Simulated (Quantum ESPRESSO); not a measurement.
## BP: electronic free energy of the static lattice less the lowest against volume, fitted and tested on a withheld row

System: BP, 1 B and 1 P in the cell, space group F-43m. From the study “BP (F-43m): the LO frequency by hand”.

Method: DFT PBE, scalar-relativistic, plane waves, GBRV ultrasoft pseudopotentials (Quantum ESPRESSO 7.5). Settings shared by all rows: cutoff 50 Ry, 12×12×12 k-mesh, fixed occupations, SCF threshold 1.00e-12 Ry.

Each row is one run; the cell is scaled evenly and the fractional positions agree within 0.0002.

The table, with one value held back (times on 4 MPI ranks of Arm Neoverse V1, shared host):

```
volume (Å³/atom)  electronic free energy of the static lattice less the lowest (meV/atom)   time
          11.039                                                                    23.88  4.3 s
          11.392                                                                        ?  4.8 s
          11.744                                                                     0.00  5.2 s
          12.096                                                                     4.94  4.5 s
          12.449                                                                    19.16  4.8 s
```

Q: Fit the rows given and predict the electronic free energy of the static lattice less the lowest at volume = 11.392 Å³/atom.

**Law.** Energy against volume follows the Birch–Murnaghan form, which is a polynomial in the Eulerian strain: second order (which fixes B′ at 4), a parabola in t = (V/11.744)^(−2/3) − 1. In symbols, E = c0 + c1 t + c2 t², with electronic free energy of the static lattice less the lowest in meV/atom.

**Fit.** Least squares on 4 rows gives c0 = -0.0089835, c1 = 5.363 and c2 = 13329.

```
volume (Å³/atom)          t  computed     fit  computed − fit
          11.039   0.042136     23.88  23.881          -0.001
          11.744          0      0.00  -0.009           0.009
          12.096  -0.019496      4.94   4.953          -0.013
          12.449   -0.03812     19.16  19.155           0.005
```

The slope vanishes at t = -2.01e-4, so the minimum lies at V = 11.744 × (1 + t)^(−3/2) = 11.75 Å³/atom. There B = V d²E/dV² = (4/9)(1 + t)² (d²E/dt²) / V = 162 GPa.

**Prediction.** At volume = 11.392 Å³/atom, t = 0.020495, so the law predicts 5.699 meV/atom. The computed value is 5.76 meV/atom, 0.061 above the prediction. The row lies between fitted rows, so this is an interpolation.

[Host names and launcher messages were left out of these logs when they were recorded.]

[Logs are printed without paths, hosts, clocks, repeated set-up lines and the standing remarks that a program may print on its own settings, such as how far it seeks lower states.]

[Hosts, paths, dates, database ids (printed as entryN), source tags and the programs' standing remarks are cut or masked in the printed files.]
